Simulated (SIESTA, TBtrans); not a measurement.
# point contact of two Rh(111) tips, apexes (Rh and Rh) 2.71 Å apart as built, 3 x 3 cell (relaxed at zero bias, lead layers held): electron transport, part 2 of 3

The experiment to be met: low-temperature conductance histograms of Rh, Pd, Ir and Pt show a single peak, centred between 1.5 and 2.5 G0, taken as a one-atom contact (Quantum properties of atomic-sized conductors (review, 2002), arXiv cond-mat/0208239). A study of how the conductance of point contact of two Rh(111) tips, apexes (Rh and Rh) 2.71 Å apart as built, 3 x 3 cell (relaxed at zero bias, lead layers held) changes with the level of theory. The current runs along the third cell vector; the first and last atoms are layers of the leads.

SIESTA 5.4.2 and TBtrans 5.4.2; PBE, numerical atomic orbitals (SZP), PseudoDojo norm-conserving files converted to PSML; other levels are named step by step (the session's first sound run).

So far. Step 2 (Relaxing the channel): The path lists 7 of the run's 8 geometries; the energy of the last one is missing from the table. From the first geometry to the last the energy changes by -0.434 eV. Step 3 (The electrode): SIESTA lists orbital radii in bohr. The longest on the lead's atoms, 7.30 bohr, is 3.86 Å, so two such orbitals overlap up to 7.72 Å; the nearest atoms of layers two apart are 8.98 Å apart. The projectors of the pseudopotentials let the Hamiltonian reach a little farther than the overlap.

### 4. Self-consistent junction, 0 V, case PBE, SZP, periodic

This step: PBE, numerical atomic orbitals (SZP), PseudoDojo norm-conserving files converted to PSML; periodic run of the junction (SIESTA 5.4.2).

System of this step: point contact of two Rh(111) tips, apexes (Rh and Rh) 2.71 Å apart as built, 3 x 3 cell as built, then relaxed. The cell holds 71 atoms: 71 Rh. Its edges and angles: a = 8.125 Å, b = 8.125 Å, c = 24.601 Å, α = 90.0°, β = 90.0°, γ = 60.0°. Regions: left electrode layer, 27 atoms (27 Rh); scattering region, 17 atoms (17 Rh); right electrode layer, 27 atoms (27 Rh). The structure's axis is c.

The junction runs as a periodic cell, and its Hamiltonian is saved for the transmission.

File DEV.fdf:

```
SystemLabel DEV
NumberOfAtoms 71
NumberOfSpecies 1
%block ChemicalSpeciesLabel
  1 45 Rh
%endblock ChemicalSpeciesLabel
LatticeConstant 1.0 Ang
%block LatticeVectors
  8.124657 0.000000 0.000000
  4.062328 7.036159 0.000000
  0.000000 0.000000 24.601390
%endblock LatticeVectors
AtomicCoordinatesFormat Ang
%block AtomicCoordinatesAndAtomicSpecies
  0.000000 0.000000 1.105626 1
  1.354109 2.345386 1.105626 1
  2.708219 4.690773 1.105626 1
  2.708219 0.000000 1.105626 1
  4.062328 2.345386 1.105626 1
  5.416438 4.690773 1.105626 1
  5.416438 0.000000 1.105626 1
  6.770547 2.345386 1.105626 1
  8.124657 4.690773 1.105626 1
  1.354109 0.781795 3.316877 1
  2.708219 3.127182 3.316877 1
  4.062328 5.472568 3.316877 1
  4.062328 0.781795 3.316877 1
  5.416438 3.127182 3.316877 1
  6.770547 5.472568 3.316877 1
  6.770547 0.781795 3.316877 1
  8.124657 3.127182 3.316877 1
  9.478766 5.472568 3.316877 1
  2.708219 1.563591 5.528129 1
  4.062328 3.908977 5.528129 1
  5.416438 6.254364 5.528129 1
  5.416438 1.563591 5.528129 1
  6.770547 3.908977 5.528129 1
  8.124657 6.254364 5.528129 1
  8.124657 1.563591 5.528129 1
  9.478766 3.908977 5.528129 1
  10.832876 6.254364 5.528129 1
  5.416492 4.622936 7.673977 1
  4.121186 2.379368 7.674192 1
  6.711826 2.379351 7.673978 1
  5.415982 3.126919 9.796205 1
  5.416027 3.126945 12.608788 1
  5.416556 4.627454 14.730978 1
  4.117524 2.377254 14.730675 1
  6.715771 2.377148 14.730977 1
  2.708219 1.563591 16.862010 1
  4.062328 3.908977 16.862010 1
  5.416438 6.254364 16.862010 1
  5.416438 1.563591 16.862010 1
  6.770547 3.908977 16.862010 1
  8.124657 6.254364 16.862010 1
  8.124657 1.563591 16.862010 1
  9.478766 3.908977 16.862010 1
  10.832876 6.254364 16.862010 1
  0.000000 0.000000 19.073261 1
  1.354109 2.345386 19.073261 1
  2.708219 4.690773 19.073261 1
  2.708219 0.000000 19.073261 1
  4.062328 2.345386 19.073261 1
  5.416438 4.690773 19.073261 1
  5.416438 0.000000 19.073261 1
  6.770547 2.345386 19.073261 1
  8.124657 4.690773 19.073261 1
  1.354109 0.781795 21.284513 1
  2.708219 3.127182 21.284513 1
  4.062328 5.472568 21.284513 1
  4.062328 0.781795 21.284513 1
  5.416438 3.127182 21.284513 1
  6.770547 5.472568 21.284513 1
  6.770547 0.781795 21.284513 1
  8.124657 3.127182 21.284513 1
  9.478766 5.472568 21.284513 1
  2.708219 1.563591 23.495764 1
  4.062328 3.908977 23.495764 1
  5.416438 6.254364 23.495764 1
  5.416438 1.563591 23.495764 1
  6.770547 3.908977 23.495764 1
  8.124657 6.254364 23.495764 1
  8.124657 1.563591 23.495764 1
  9.478766 3.908977 23.495764 1
  10.832876 6.254364 23.495764 1
%endblock AtomicCoordinatesAndAtomicSpecies
XC.Functional GGA
XC.Authors PBE
PAO.BasisSize SZP
PAO.EnergyShift 0.01 Ry
PAO.SplitNorm 0.15
Mesh.Cutoff 250 Ry
ElectronicTemperature 300 K
Spin non-polarized
MaxSCFIterations 200
SCF.MustConverge true
SCF.DM.Tolerance 0.0001
SCF.H.Tolerance 0.001 eV
SCF.Mixer.Method Pulay
SCF.Mixer.Weight 0.05
SCF.Mixer.History 10
WriteMullikenPop 1
%block kgrid.MonkhorstPack
  3 0 0 0.0
  0 3 0 0.0
  0 0 1 0.0
%endblock kgrid.MonkhorstPack
%block TS.Elecs
  Left
  Right
%endblock TS.Elecs
%block TS.Elec.Left
  HS ELEC.TSHS
  chemical-potential Left
  semi-inf-direction -A3
  electrode-position 1
  bulk false
  Eta 0.0001 eV
  Out-of-core true
  tbt.Out-of-core false
%endblock TS.Elec.Left
%block TS.Elec.Right
  HS ELEC.TSHS
  chemical-potential Right
  semi-inf-direction +A3
  electrode-position end -1
  bulk false
  Eta 0.0001 eV
  Out-of-core true
  tbt.Out-of-core false
%endblock TS.Elec.Right
%block TS.ChemPots
  Left
  Right
%endblock TS.ChemPots
%block TS.ChemPot.Left
  mu V/2
  contour.eq
    begin
      C-Left
      T-Left
    end
%endblock TS.ChemPot.Left
%block TS.Contour.C-Left
  part circle
  from -100.0 eV + V/2 to -10 kT + V/2
  points 40
  method g-legendre
%endblock TS.Contour.C-Left
%block TS.Contour.T-Left
  part tail
  from prev to inf
  points 10
  method g-fermi
%endblock TS.Contour.T-Left
%block TS.ChemPot.Right
  mu -V/2
  contour.eq
    begin
      C-Right
      T-Right
    end
%endblock TS.ChemPot.Right
%block TS.Contour.C-Right
  part circle
  from -100.0 eV - V/2 to -10 kT - V/2
  points 40
  method g-legendre
%endblock TS.Contour.C-Right
%block TS.Contour.T-Right
  part tail
  from prev to inf
  points 10
  method g-fermi
%endblock TS.Contour.T-Right
TS.Elecs.Neglect.Principal true
TS.Contours.Eq.Pole 2.5 eV
%block TS.Contours.nEq
  neq
%endblock TS.Contours.nEq
%block TS.Contour.nEq.neq
  part line
  from -|V|/2 - 5 kT to |V|/2 + 5 kT
  delta 0.02 eV
  method mid-rule
%endblock TS.Contour.nEq.neq
SaveElectrostaticPotential true
DM.UseSaveDM true
SolutionMethod diagon
TS.HS.Save true
```

On the command line:

```bash
OMP_NUM_THREADS=1 mpirun -n 8 siesta DEV.fdf > periodic.scf0.out
```

Log:

```text
[set-up: chosen lines alone; mixer, timer, moment and ruler lines and repeats of a warning are left out throughout]
                           *  WELCOME TO SIESTA  *
reinit: Reading from file DEV.fdf
reinit: System Label: DEV
Semicore shell(s) with  8 electrons included in the valence for Rh
# WARNING: This information might be incomplete!
siesta: System type = bulk
initatomlists: Number of atoms, orbitals, and projectors:     71   923  1278
redata: Spin configuration                          = none
redata: Mesh Cutoff                                 =   250.0000 Ry
redata: Max. number of SCF Iter                     =      200
Total number of electrons:  1207.000000
siesta: k-grid: Number of k-points = 5
Attempting to read DM from file... Failed...
InitMesh: MESH = 72 x 72 x 240 = 1244160
InitMesh: Mesh cutoff (required, used) =   250.000   263.030 Ry
[...]
iscf     Eharris(eV)        E_KS(eV)     FreeEng(eV)     dDmax    Ef(eV) dHmax(eV)
   scf:    1  -224410.894437  -225867.926730  -225868.104101  0.542917 -0.916718 66.693516
   scf:    2  -169375.565239  -209272.821733  -209272.959785  1.764362 -1.715130418.045335
   scf:    3  -224187.350634  -226257.339425  -226257.564699  1.592883 -1.393399 39.741461
   scf:    4  -225908.492964  -226271.381510  -226271.624074  0.125754 -1.421189 39.431712
   scf:    5  -226379.749897  -226389.382532  -226389.609119  0.160848 -1.557783 19.713849
   scf:    6  -226454.613387  -226454.087114  -226454.318395  0.239690 -2.382194 14.582839
   scf:    7  -226478.139161  -226473.086911  -226473.321978  0.219223 -2.627515  7.500455
   scf:    8  -226496.395011  -226488.424200  -226488.658691  0.100086 -3.318024  2.733451
   scf:    9  -226485.435018  -226488.295470  -226488.534213  0.059332 -3.402900  5.142692
   scf:   10  -226487.243187  -226489.034987  -226489.277786  0.088125 -3.527257  6.325504
   scf:   11  -226495.390664  -226493.566919  -226493.814200  0.088594 -3.570974  1.639840
   scf:   12  -226495.398566  -226494.736570  -226494.993685  0.040274 -3.592671  0.794947
   scf:   13  -226494.852421  -226494.847667  -226495.108112  0.018638 -3.617521  0.804041
   scf:   14  -226494.877487  -226494.891733  -226495.154265  0.007729 -3.615234  0.190870
   scf:   15  -226494.897176  -226494.895260  -226495.157928  0.001667 -3.615861  0.113423
   scf:   16  -226494.899333  -226494.897461  -226495.160640  0.001243 -3.615357  0.118421
   scf:   17  -226494.899028  -226494.898404  -226495.161801  0.000797 -3.614341  0.119614
   scf:   18  -226494.903547  -226494.901426  -226495.165991  0.003812 -3.612744  0.045078
   scf:   19  -226494.901751  -226494.901860  -226495.167374  0.002771 -3.610896  0.041926
   scf:   20  -226494.901583  -226494.901743  -226495.167442  0.000548 -3.610365  0.037470
   scf:   21  -226494.901820  -226494.901797  -226495.167526  0.000275 -3.610286  0.032617
   scf:   22  -226494.901828  -226494.901850  -226495.167569  0.000260 -3.610368  0.026688
   scf:   23  -226494.901985  -226494.901935  -226495.167756  0.000781 -3.609839  0.012522
   scf:   24  -226494.901844  -226494.901902  -226495.167825  0.000546 -3.609384  0.010358
   scf:   25  -226494.901990  -226494.901951  -226495.167855  0.000247 -3.609107  0.003837
   scf:   26  -226494.901919  -226494.901936  -226495.167860  0.000082 -3.608975  0.003298
   scf:   27  -226494.902000  -226494.901970  -226495.167867  0.000064 -3.608863  0.005343
   scf:   28  -226494.901987  -226494.901979  -226495.167870  0.000039 -3.608824  0.003659
   scf:   29  -226494.901989  -226494.901984  -226495.167872  0.000049 -3.608811  0.003571
   scf:   30  -226494.901989  -226494.901987  -226495.167873  0.000037 -3.608807  0.002653
   scf:   31  -226494.901968  -226494.901977  -226495.167874  0.000026 -3.608792  0.001400
   scf:   32  -226494.901940  -226494.901959  -226495.167875  0.000069 -3.608788  0.001190
   scf:   33  -226494.901938  -226494.901949  -226495.167876  0.000036 -3.608776  0.000774
SCF Convergence by DM+H criterion
max |DM_out - DM_in|         :     0.0000356624
max |H_out - H_in|      (eV) :     0.0007735829
SCF cycle converged after 33 iterations
[...]
siesta: E_KS(eV) =          -226494.9019
[...]
Max    0.700303    constrained
[...]
siesta: Final energy (eV):
siesta:  Band Struct. =  -37120.486166
siesta:       Kinetic =   74963.091458
siesta:       Hartree =  393157.062504
siesta:         Edftu =       0.000000
siesta:       Eso     =       0.000000
siesta:    Ext. field =       0.000000
siesta:         Exch. =  -34333.470953
siesta:         Corr. =   -2170.227594
siesta:     Bulk bias =       0.000000
siesta:   Exch.-corr. =  -36503.698547
siesta:  Ion-electron = -868145.413908
siesta:       Ion-ion =  210034.056544
siesta:       Ekinion =       0.000000
siesta: D3 dispersion =       0.000000
siesta:         Total = -226494.901949
siesta:         Fermi =      -3.608776
[...]
WARNING: BASIS_ENTHALPY and BASIS_HARRIS_ENTHALPY files are deprecated. They will be removed in future releases.
[...]
dhscf: Vacuum level (max, mean) =    1.137748    0.978194 eV
[...]
Job completed
Job completed
```

Run time: 2.2 min. Hardware: 8 MPI ranks of Arm Neoverse V2, shared host; peak memory 2 GiB.

This step gave:

```
free energy  : -226495.1679 eV
Fermi energy : -3.609 eV
orbitals     : 923
```

This run is periodic; the leads' self-energies come in only at the next step. The largest force on an atom between the electrode layers is 0.70 eV/Å; atoms there that the relaxation held count too.

### 5. T(E) at 0 V, case PBE, SZP, periodic

This step: PBE, numerical atomic orbitals (SZP), PseudoDojo norm-conserving files converted to PSML; Hamiltonian of the periodic cell between leads' self-energies (TBtrans 5.4.2).

T(E) comes from the Green function of the saved Hamiltonian with both leads attached, energy by energy.

File TBT.fdf:

```
TS.Voltage 0 eV
TBT.HS DEV.TSHS
%block TBT.k
  4 0 0 0.0
  0 4 0 0.0
  0 0 1 0.0
%endblock TBT.k
%block TBT.Contour.line
  from -0.62 eV to 0.62 eV
  delta 0.04 eV
  method mid-rule
%endblock TBT.Contour.line
TBT.T.Bulk true
TBT.DOS.Gf true
TBT.T.Eig 5
TBT.Elecs.Eta 0.0001 eV
%include DEV.fdf
```

On the command line:

```bash
OMP_NUM_THREADS=1 mpirun -n 8 tbtrans TBT.fdf > periodic.tbt0.out
```

Log:

```text
[set-up: chosen lines alone; mixer, timer, moment and ruler lines and repeats of a warning are left out throughout]
                           *  WELCOME TO TBtrans  *
reinit: Reading from file TBT.fdf
reinit: System Label: DEV
tbt: Number of transport k-points = 10
tbt: Electronic temperature (reference)             =  300.0000 K
tbt: No applied bias
tbt:           >> Electrodes <<
tbt: >> Left
tbt:   Chemical shift                               =    0.000000 eV
tbt:   Electronic temperature                       =  300.000000 K
tbt:   Electrode self-energy imaginary Eta          =  0.1000E-03 eV
tbt: >> Right
tbt:   Chemical shift                               =    0.000000 eV
tbt:   Electronic temperature                       =  300.000000 K
tbt:   Electrode self-energy imaginary Eta          =  0.1000E-03 eV
ts:              >> TBtrans contour <<
 Left principal cell is perfect!
 Right principal cell is perfect!
Region (17): [A]-device
  [ 28 -- 44 ]
  [ 1 -- 27 ]
  [ 28 -- 32 ]
  [ 45 -- 71 ]
  [ 32 -- 44 ]
Region (2): [TRI] device region
tbt: [memory] sum of electrode and sparse: 34.147 MB
tbt: Estimated file size of DEV.TBT.nc: 1.111 MB
[...]
Currents (ensure entire Fermi function window):
Left -> Right, V [V] / I [A]:  0.00000     V /  0.00000     A
Left -> Right, V [V] / P [W]:  0.00000     V /  0.00000     W
```

The job ended after 2.6 min (8 MPI ranks; peak memory 0.86 GiB).

Numbers from this step:

* transmission at the Fermi level: 1.833
* open channels of the lead: 15.37
* conductance: 1.893 G₀

One spin. Table of transmission by energy, zero at the Fermi level:

```tsv
energy (eV)	transmission
-0.600	1.50
-0.560	1.84
-0.480	2.84
-0.440	2.97
-0.360	2.92
-0.320	2.72
-0.240	2.60
-0.200	2.28
-0.160	2.00
-0.080	1.84
-0.040	1.88
0.000	1.83
0.040	1.89
0.080	2.12
0.160	2.36
0.200	2.32
0.240	2.58
0.320	2.34
0.360	2.36
0.440	2.02
0.480	2.19
0.520	2.53
0.560	1.94
0.600	1.46
```

At the mean Fermi level; k in fractions of b1, b2. Transmission by k:

```tsv
k1	k2	weight	t
-0.25	-9.33e-18	0.125	2.178
0	0	0.0625	1.56
0.5	1.87e-17	0.0625	2.199
-0.25	0.25	0.125	1.354
0	0.25	0.125	2.178
0.25	0.25	0.125	2.181
0.5	0.25	0.125	1.354
-0.25	0.5	0.125	1.354
0	0.5	0.0625	2.199
0.5	0.5	0.0625	2.178
```

One spin. The open channels of the lead by energy, zero at the Fermi level:

```tsv
energy (eV)	open channels of the lead
-0.600	13.5
-0.560	15.7
-0.520	15.7
-0.480	15.7
-0.440	17.5
-0.400	17.6
-0.360	17.6
-0.320	17.6
-0.280	16.9
-0.240	16.9
-0.200	15.7
-0.160	15.4
-0.120	16.1
-0.080	15.7
-0.040	16.5
0.000	15.4
0.040	14.6
0.080	15.4
0.120	17.6
0.160	16.8
0.200	18.4
0.240	18.3
0.280	18.6
0.320	18.0
0.360	17.2
0.400	18.7
0.440	17.6
0.480	16.1
0.520	16.5
0.560	15.0
0.600	12.0
```

Eigenchannel transmission against energy, zero at the Fermi level:

```tsv
energy (eV)	channel 1	channel 2	channel 3	channel 4	channel 5
-0.600	0.766	0.369	0.233	0.115	0.0126
-0.520	0.799	0.666	0.475	0.328	0.0340
-0.480	0.944	0.810	0.638	0.402	0.0409
-0.440	0.978	0.851	0.683	0.407	0.0453
-0.360	0.975	0.801	0.739	0.355	0.0449
-0.280	0.961	0.858	0.665	0.237	0.0398
-0.240	0.939	0.789	0.628	0.189	0.0400
-0.200	0.935	0.639	0.514	0.143	0.0327
-0.120	0.937	0.497	0.397	0.0605	0.0232
-0.040	0.898	0.478	0.457	0.0347	0.0106
0.000	0.873	0.534	0.389	0.0284	0.00582
0.040	0.925	0.627	0.308	0.0215	0.00491
0.120	0.945	0.861	0.536	0.0136	0.00468
0.200	0.987	0.884	0.428	0.0115	0.00379
0.240	0.974	0.935	0.655	0.0113	0.00406
0.280	0.981	0.860	0.653	0.00898	0.00351
0.360	0.979	0.863	0.507	0.00776	0.00260
0.440	0.953	0.721	0.333	0.00639	0.00313
0.480	0.948	0.666	0.569	0.00498	0.00223
0.520	0.950	0.872	0.704	0.00330	0.00172
0.600	0.907	0.349	0.198	0.00150	6.8e-4
```

The conductance is 1.89 G0. The largest eigenchannels at the Fermi level pass 0.87, 0.53, 0.39 and 0.028 (means over the transverse mesh). By hand: With G0 = 2e²/h = 77.48 µS, G = 1.89 × 77.48 µS = 147 µS, a resistance of 6.82 kΩ a cell.

### 6. The junction at zero bias, case basis SZ

This step: PBE, numerical atomic orbitals (SZ), PseudoDojo norm-conserving files converted to PSML; periodic run of the junction (SIESTA 5.4.2).

Changed here: basis SZ. A smaller basis is cheaper as a rule and a larger one more complete; the conductance shows what that is worth. The electrode was run again at this level first.

DEV.fdf, as its differences from that of step 4:

```diff
@@ -88,3 +88,3 @@
 XC.Authors PBE
-PAO.BasisSize SZP
+PAO.BasisSize SZ
 PAO.EnergyShift 0.01 Ry
```

On the command line:

```bash
OMP_NUM_THREADS=1 mpirun -n 8 siesta DEV.fdf > sz.scf0.out
```

Log:

```text
[...]
initatomlists: Number of atoms, orbitals, and projectors:     71   710  1278
siesta: k-grid: Number of k-points = 5
Attempting to read DM from file... Failed...
InitMesh: MESH = 72 x 72 x 240 = 1244160
[...]
iscf     Eharris(eV)        E_KS(eV)     FreeEng(eV)     dDmax    Ef(eV) dHmax(eV)
[...]
scf:   33  -226341.371087  -226341.371094  -226341.643197  0.000050 -1.764153  0.002367
   scf:   34  -226341.371064  -226341.371079  -226341.643198  0.000088 -1.764081  0.001787
   scf:   35  -226341.371055  -226341.371067  -226341.643199  0.000066 -1.764009  0.001014
   scf:   36  -226341.371064  -226341.371066  -226341.643199  0.000081 -1.763942  0.000950
[...]
SCF Convergence by DM+H criterion
max |DM_out - DM_in|         :     0.0000811568
max |H_out - H_in|      (eV) :     0.0009496065
SCF cycle converged after 36 iterations
siesta:         Total = -226341.371066
siesta:         Fermi =      -1.763942
dhscf: Vacuum level (max, mean) =    0.706093    0.657912 eV
Job completed
```

Elapsed: 76 s, on 8 MPI ranks; peak memory 1.6 GiB.

### 7. T(E) at 0 V, case basis SZ

This step: PBE, numerical atomic orbitals (SZ), PseudoDojo norm-conserving files converted to PSML; Hamiltonian of the periodic cell between leads' self-energies (TBtrans 5.4.2).

TBT.fdf is that of step 5.

On the command line:

```bash
OMP_NUM_THREADS=1 mpirun -n 8 tbtrans TBT.fdf > sz.tbt0.out
```

Log:

```text
[set-up: chosen lines alone; mixer, timer, moment and ruler lines and repeats of a warning are left out throughout]
                           *  WELCOME TO TBtrans  *
reinit: Reading from file TBT.fdf
reinit: System Label: DEV
tbt: Number of transport k-points = 10
tbt: Electronic temperature (reference)             =  300.0000 K
tbt: No applied bias
tbt:           >> Electrodes <<
tbt: >> Left
tbt:   Chemical shift                               =    0.000000 eV
tbt:   Electronic temperature                       =  300.000000 K
[...]
tbt:   Electronic temperature                       =  300.000000 K
tbt:   Electrode self-energy imaginary Eta          =  0.1000E-03 eV
ts:              >> TBtrans contour <<
 Left principal cell is perfect!
 Right principal cell is perfect!
Region (17): [A]-device
  [ 28 -- 44 ]
  [ 1 -- 27 ]
  [ 28 -- 32 ]
  [ 45 -- 71 ]
  [ 32 -- 44 ]
Region (2): [TRI] device region
tbt: [memory] sum of electrode and sparse: 16.448 MB
tbt: Estimated file size of DEV.TBT.nc: 878.695 kB
[...]
Currents (ensure entire Fermi function window):
Left -> Right, V [V] / I [A]:  0.00000     V /  0.00000     A
Left -> Right, V [V] / P [W]:  0.00000     V /  0.00000     W
```

It took 73 s on 8 MPI ranks; peak memory 0.58 GiB.

One spin. Table of transmission by energy, zero at the Fermi level:

energy (eV), transmission and a bar from the least value:
```
   -0.600       1.78 ###########
   -0.560       1.94 #############
   -0.480       2.71 ##########################
   -0.440       2.92 ##############################
   -0.400       2.94 ##############################
   -0.360       2.85 ############################
   -0.320       2.87 #############################
   -0.240       2.35 ####################
   -0.200       2.03 ###############
   -0.160       1.78 ###########
   -0.080       1.57 #######
   -0.040       1.56 #######
    0.000       1.73 ##########
    0.040       1.92 #############
    0.080       2.19 #################
    0.160       2.06 ###############
    0.200       2.60 ########################
    0.240       2.63 #########################
    0.320       2.49 #######################
    0.360       2.57 ########################
    0.440       2.38 #####################
    0.480       1.71 ##########
    0.560       1.28 ##
    0.600       1.14
```

The conductance is 1.76 G0, 6.9 % under that of the case PBE, SZP, periodic. The largest eigenchannels at the Fermi level pass 0.99, 0.57, 0.13 and 0.021 (means over the transverse mesh).

[end of part 2 of 3]

[Logs are printed without paths, hosts, clocks, repeated set-up lines and the standing remarks that a program may print on its own settings, such as how far it seeks lower states.]

[Hosts, paths, dates, database ids (printed as entryN), source tags and the programs' standing remarks are cut or masked in the printed files.]

[The hand estimate by Mott's formula is printed only where it lies within 25 % of the full integral.]
